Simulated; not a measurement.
# Sr_Al (0) in a 72-atom cell of AlN (P6_3mc), part 2 of 2

Wanted: the geometry of Sr_Al at charge 0 in AlN (P6_3mc), and the states that it brings. We take a cell of 72 host atoms with 1 Al taken out and 1 Sr put in.

Plane-wave PAW DFT, r2SCAN; relaxation and single points of a defect supercell.

So far: Starting point; Geometry, r2SCAN.

**2. Geometry, r2SCAN (continued)**

Level of this step: plane-wave PAW DFT, r2SCAN; relaxation of all atoms of a defect supercell; PAW set soft_1.

Step by step:

| step | energy less that of the first step (eV) | largest force component (eV/Å) |
| --- | --- | --- |
| 1 | 0.0000 | 9.6172 |
| 2 | -5.6562 | 4.1528 |
| 3 | -7.8089 | 1.0373 |
| 4 | -7.9060 | 0.8829 |
| 5 | -7.9799 | 0.1758 |
| 6 | -7.9834 | 0.0521 |
| 7 | -7.9843 | 0.0290 |
| 8 | -7.9849 | 0.0152 |

The atoms that moved most (Å, from the sites as typed, ahead of the random displacement, the mean shift of all atoms taken out):

```csv
atom,dx,dy,dz,length
N35,0.408,-0.237,-0.181,0.506
N40,-0.004,0.002,0.382,0.382
N43,-0.020,0.307,-0.124,0.332
N11,-0.274,-0.135,-0.124,0.330
Al33,0.068,-0.039,-0.148,0.167
Sr34,0.117,-0.065,-0.049,0.142
Al37,0.007,-0.004,0.116,0.117
N39,0.032,-0.018,0.095,0.102
```

The largest force component ends at 0.0152 eV/Å, within the tolerance of 0.02 eV/Å. The energy fell by 7.98 eV, counted from the randomly displaced start.

Neighbours of Sr34 at the end:

```csv
atom,distance (Å)
N35,2.251
N43,2.270
N11,2.271
N40,2.334
N36,2.980
Al58,3.089
Al26,3.090
Al33,3.118
Al37,3.135
Al66,3.145
Al2,3.148
Al41,3.149
Al9,3.150
```

**3. Levels and charges at this geometry**

The relaxed structure is kept and the sampling changed to a 2×2×2 shifted mesh. This run also reports how far each state near the gap is spread, and the spin density at the nuclei.

The sampling is now a 2×2×2 shifted mesh.

Contents of q0_M1.point/input.yaml:

```yaml
crystal:
  checkpoint: "../q0_M1.relax.run"
  host: checkpoint
basis:
  ecutwfc: 500
  xc_grid: 2
hamiltonian:
  xc: r2scan
  pseudopotentials: { kind: paw, paw: { folder: soft_1 } }
kpoints:
  mp_grid: { grid: [2, 2, 2], shift: [0.5, 0.5, 0.5] }
magnetization:
  spin_polarized: true
  initial_magnetization: 1
  spin_locking: { lock_magnetization: hard }
scf:
  occupations: { method: fermi_dirac, width: 0.01 }
  max_iter: 100
output:
  forces: true
  eigenvalues: true
  charged_corrections:
    epsilon: [4.49, 4.49, 4.72]
    static_epsilon: [8.15, 8.15, 9.65]
    defect_position: [0.444444, 0.555556, 0.499602]
  eigenstates: { localisation: true }
  populations: true
  efg: {}
checkpoint:
  read: "../q0_M1.relax.run"
  write: "../q0_M1.point.run"
  compress: false
  write_wavefunctions: false
  write_every: 100000
```

On the command line:

```console
> dft run input.yaml --threads 4 --pin off --max-ram 7536MiB --backend cpu --events-out ev --progress --plain --runs-dir out
```

Numbers of over 12 decimals in the logs are rounded to 6 here.

The log of the run:

```text
[...]
crystal.checkpoint: the structure is that of <dir>, a `relax` run, at its step 8: its result, under r2scan at a charge of 0 e; 72 atoms read, 0 with a starting moment; crystal.structure_sha256 for this input is
Sr: output.efg is read without spin–orbit coupling, which moves field gradients at and beside such atoms by some per cent and up to a factor of two; PAW files take it under magnetization.noncollinear and magnetization.spin_orbit
[...]
Crystal: 72 atoms, lattice volume = 748.907 Å³
Basis set: ecut = 500 eV, 18913 PW (Γ), exchange–correlation on 144×144×150 points (8 copies of the dense FFT grid, shifted against one another)
Bands: 220, of which v1, the nominal top of the filled ones, is band 148 counted from 1 (147 counted from 0)
Symmetry: 1 space group operations
[...]
k-points: 4 of 8 (time reversal used)
[...]
Stability of the state it starts from, as read at its close in the collinear treatment: not read, because the mixer in use, unlike msr1, does not test its closes by its own steps (another_mixer); its run was given moments
Starting moments: Σ|m| = 1 μB on 72 of 72 sites; this step starts from the density that it was given
[...]
SCF iter  10: F=-36433.877947 eV  HF=-36433.877947 eV  |F-HF|=4.34e-9  |Δ(HF+E_count)|=   3.81e-8  Δρ=1.59e-6 (↑1.33e-6 ↓1.59e-6)  dr2=3.89e-8  dr2_τ=4.80e-10  dr2_m=1.05e-9  M=1.000 μB ∫|m|=1.144 μB  ethr=3.39e-11  ⟨swp⟩=7.0  Hψ=5735  notcnv=0
SCF 1 converged in 10 iterations: F = -36433.877947 eV  dr2 = 3.89e-8
[...]
this state was not tested for a lower state beside it, because the mixer in use, unlike msr1, does not test its closes by its own steps (another_mixer; see scf.mixing.algorithm and scf.lower_state_search)
SCF converged after 10 iterations
Magnetization: 1.0000 μB (148.0000 up, 147.0000 down)
Absolute magnetization: 1.1447 μB (∫|ρ↑−ρ↓|, with the PAW one-centre terms)
[...]
Per-site moments (μB) at R_I (Å): [(4.696214371158061e-6, 0.772263), (5.251113389707051e-5, 0.754313), (0.00211799, 0.775296), [... 69 left out ...]
Free energy (F): -36433.877947 eV
[...]
Internal energy: -36433.877947 eV  (E = F + TS)
E sigma→0 (E₀):  -36433.877947 eV
Entropy (-TS):   -0.000000 eV (-0.000 meV/atom)
Fermi energy:    8.018978 (↑ 10.139115, ↓ 8.018978) eV
[...]
--- Forces (eV/Å), atoms counted from 1 ---
  atom   1  Al     0.00716466    -0.02418674    -0.02647522
  atom   2  Al    -0.04486758     0.04467763    -0.03922944
  [... 6 atoms left out ...]
  atom   9  Al     0.00865036    -0.03390022     0.02751148
  atom  10  Al    -0.00319901    -0.01731551    -0.04557317
  atom  11  N      0.08950944     0.01107543    -0.01578948
  [... 22 atoms left out ...]
  atom  34  Sr    -0.07667791     0.04217656     0.03686671
  atom  35  N      0.08001446    -0.04196841    -0.02615576
  atom  36  N     -0.03043284     0.01782332     0.03010498
  [... 3 atoms left out ...]
  atom  40  N     -0.04563949     0.02698113     0.09046397
  [... 1 atom left out ...]
  atom  42  Al     0.00531079     0.01158876    -0.03437897
  atom  43  N      0.03349235    -0.08069354    -0.01334204
  [... 29 atoms left out ...]
  max |Σ_I F_I| component: 1.45e-2 eV/Å
--- PAW observables at the nuclei: V_zz in 10²¹ V/m², potentials from the cell's mean, atoms counted from 1 ---
  [... 2 lines on atoms farther from the defect left out ...]
  atom   2  Al V_zz =    +1.530149   η = 0.2771   by run symmetry: allowed
            electrostatic potential = -1231.550190 V   contact ρ = 10108.365859 e/Å³   contact ρ_s (e/Å³): all electrons -0.017393, valence -0.017250
  [... 12 lines on atoms farther from the defect left out ...]
  atom   9  Al V_zz =    +0.632837   η = 0.3494   by run symmetry: allowed
[...]
atom  10  Al V_zz =    -1.636446   η = 0.4284   by run symmetry: allowed
[...]
atom  11  N  V_zz =    -1.863152   η = 0.1095   by run symmetry: allowed
[...]
atom  34  Sr V_zz =    +6.134940   η = 0.7205   by run symmetry: allowed
[...]
atom  35  N  V_zz =    +6.364841   η = 0.0668   by run symmetry: allowed
[...]
atom  36  N  V_zz =    +0.517269   η = 0.5451   by run symmetry: allowed
[...]
atom  40  N  V_zz =    -2.471284   η = 0.1024   by run symmetry: allowed
[...]
atom  42  Al V_zz =    -1.643412   η = 0.4317   by run symmetry: allowed
[...]
atom  43  N  V_zz =    -1.840078   η = 0.1106   by run symmetry: allowed
[...]
--- Band table (eV; the first three rows and the last of 8) ---
[...]
[... further k-points left out ...]
--- Löwdin populations: 72 sites ---
  site symbol       q [e]    m [muB]
     0     Al      1.8597    -0.0002
     1     Al      1.9042    -0.0011
  [... 6 atoms left out ...]
     8     Al      1.9005    -0.0020
     9     Al      1.8980    -0.0042
    10      N      6.1671     0.0861
  [... 22 atoms left out ...]
    33     Sr      8.0549     0.0235
    34      N      5.9245     0.6353
    35      N      6.0542     0.0122
  [... 3 atoms left out ...]
    39      N      6.1741     0.0124
  [... 1 atom left out ...]
    41     Al      1.8981    -0.0042
    42      N      6.1667     0.0877
  [... 29 atoms left out ...]
  spilling = 0.009062 (of n_electrons = 295.000000)
```

Elapsed: 3.2 min, on 4 threads of Arm Neoverse V1, shared host; peak memory 4.6 GiB.

Reading the cycles: dr2 is the Hartree energy of the density residual (eV), the measure of convergence; HF is the Harris–Foulkes estimate of the energy, which meets the free energy F at convergence.

Under r2SCAN at a 2×2×2 shifted mesh the largest force component on this structure is 0.10 eV/Å.

From eigenstates.tsv, first k-point; energies on the run's zero. The participation number counts the atoms that a state is spread over, of 72; bands count from 0.

```csv
spin,band,energy (eV),occupation,participation,largest share on,share
down,141,6.767,1.00,36.7,N11,0.07
down,142,6.800,1.00,38.2,N43,0.08
down,143,6.889,1.00,36.7,N11,0.07
down,144,7.346,1.00,8.4,N43,0.22
down,145,7.503,1.00,5.4,N40,0.40
down,146,7.750,1.00,7.2,N43,0.25
down,147,8.276,0.00,4.2,N35,0.46
down,148,13.001,0.00,44.7,Sr34,0.08
down,149,13.059,0.00,48.4,Sr34,0.07
down,150,13.219,0.00,54.7,Sr34,0.06
down,151,13.229,0.00,59.2,Sr34,0.05
up,142,6.757,1.00,42.6,N11,0.04
up,143,6.822,1.00,35.0,N43,0.08
up,144,6.873,1.00,39.7,N11,0.05
up,145,7.374,1.00,6.9,N43,0.26
up,146,7.500,1.00,7.0,N40,0.34
up,147,7.619,1.00,7.6,N43,0.23
up,148,12.990,0.00,42.6,Sr34,0.09
up,149,13.046,0.00,47.5,Sr34,0.07
up,150,13.207,0.00,56.8,Sr34,0.06
up,151,13.212,0.00,56.3,Sr34,0.06
up,152,13.287,0.00,52.9,Sr34,0.07
```

Under r2SCAN at the first k-point of a 2×2×2 shifted mesh, the highest filled state is spin down, spread over 7 of 72 atoms, and the lowest empty one, 0.53 eV above it, is spin down, spread over 4 of 72 atoms.

Löwdin populations of the atoms near the centre, and their excess over far atoms of the same element, which can also hold differences between inequivalent host sites (the log counts sites from 0):

| atom | distance from the centre (Å) | electrons | excess |
| --- | --- | --- | --- |
| Sr34 | 0.14 | 8.055 | - |
| N11 | 2.22 | 6.167 | 0.095 |
| N43 | 2.22 | 6.167 | 0.095 |
| N40 | 2.28 | 6.174 | 0.102 |
| N35 | 2.39 | 5.924 | -0.148 |
| N36 | 3.03 | 6.054 | -0.018 |
| Al10 | 3.13 | 1.898 | 0.039 |
| Al2 | 3.14 | 1.904 | 0.045 |

The largest moments in the atoms' spheres: N35 0.44, N27 0.07, N59 0.06, N43 0.06, N11 0.06, Sr34 0.04 μB.

Isotropic hyperfine couplings from the contact spin densities (Fermi contact term with core polarisation, no dipolar part), the largest:

```csv
atom,isotope,distance from the centre (Å),contact spin density (e/Å³),A (MHz)
N35,14N,2.39,0.646,30.9
Al26,27Al,3.20,-0.138,-23.9
Al58,27Al,3.20,-0.138,-23.9
Al33,27Al,3.23,-0.105,-18.2
Sr34,87Sr,0.14,0.382,-11.0
Al50,27Al,5.38,-0.0253,-4.4
N27,14N,4.78,0.0742,3.6
N59,14N,4.78,0.0727,3.5
N43,14N,2.22,0.0672,3.2
N11,14N,2.22,0.0659,3.2
```

From the caveats of place-levels on the r2SCAN run of this state at a 2×2×2 shifted mesh, each cut to its opening words:

- charge 0 (1 μB): its displacements don't fall off away from the defect: farther atoms stand 0.022 Å off the host's places
- charge 0 (1 μB): flagged: stability check not made

**4. Outcome**

| Quantity | Value |
| --- | --- |
| charge | 0 |
| total moment | 1.00 μB, locked in the input |
| energy gained in the first finished relaxation of this state as set up | 7.98 eV, from the randomly displaced start |
| largest displacement from the ideal sites | 0.51 Å |
| neighbours of Sr34 | N 2.25, N 2.27, N 2.27, N 2.33, N 2.98, Al 3.09, Al 3.09, Al 3.12, Al 3.13, Al 3.15, Al 3.15, Al 3.15 Å |
| move of Sr34 off its site | 0.14 Å |
| highest filled state at the first k-point | spin down, spread over 7 of 72 atoms |
| lowest empty state at the first k-point | 0.53 eV above it, spin down, spread over 4 of 72 atoms |
| largest moment in an atom's sphere | 0.44 μB on N35 |
| largest contact hyperfine coupling | 31 MHz (14N, N35) |

**Reading.** At charge 0 the cell relaxes by 7.98 eV from its start (a figure that depends in part on that start) in its first finished relaxation; after the last one (r2SCAN) atoms stand up to 0.51 Å from the ideal sites; at the first k-point the highest filled state is spread over 7 of 72 atoms and the lowest empty one lies 0.53 eV above it. place-levels (r2SCAN) holds charge 0 at 1 μB, and puts (+1/0) at 0.43 eV and (0/−1) at 1.10 eV above the valence top, with a gap of 4.88 eV. The energy fell by 7.985 eV from the randomly displaced start; against the sites as typed, N35 ends farthest off, by 0.51 Å, once the mean shift is taken out. Keep in mind: r2SCAN makes the gap too small and tends to spread out bound carriers.

[Logs are printed without paths, hosts, clocks, repeated set-up lines and the standing remarks that a program may print on its own settings, such as how far it seeks lower states.]

[Hosts, paths, dates, database ids (printed as entryN), source tags and the programs' standing remarks are cut or masked in the printed files.]

[A defect's name tells the site on which it was built; relaxed atoms can leave that site.]

[For some hosts the program warned that the k-mesh of the response run may be too coarse for force constants and the static dielectric constant; such warnings are not shown here.]
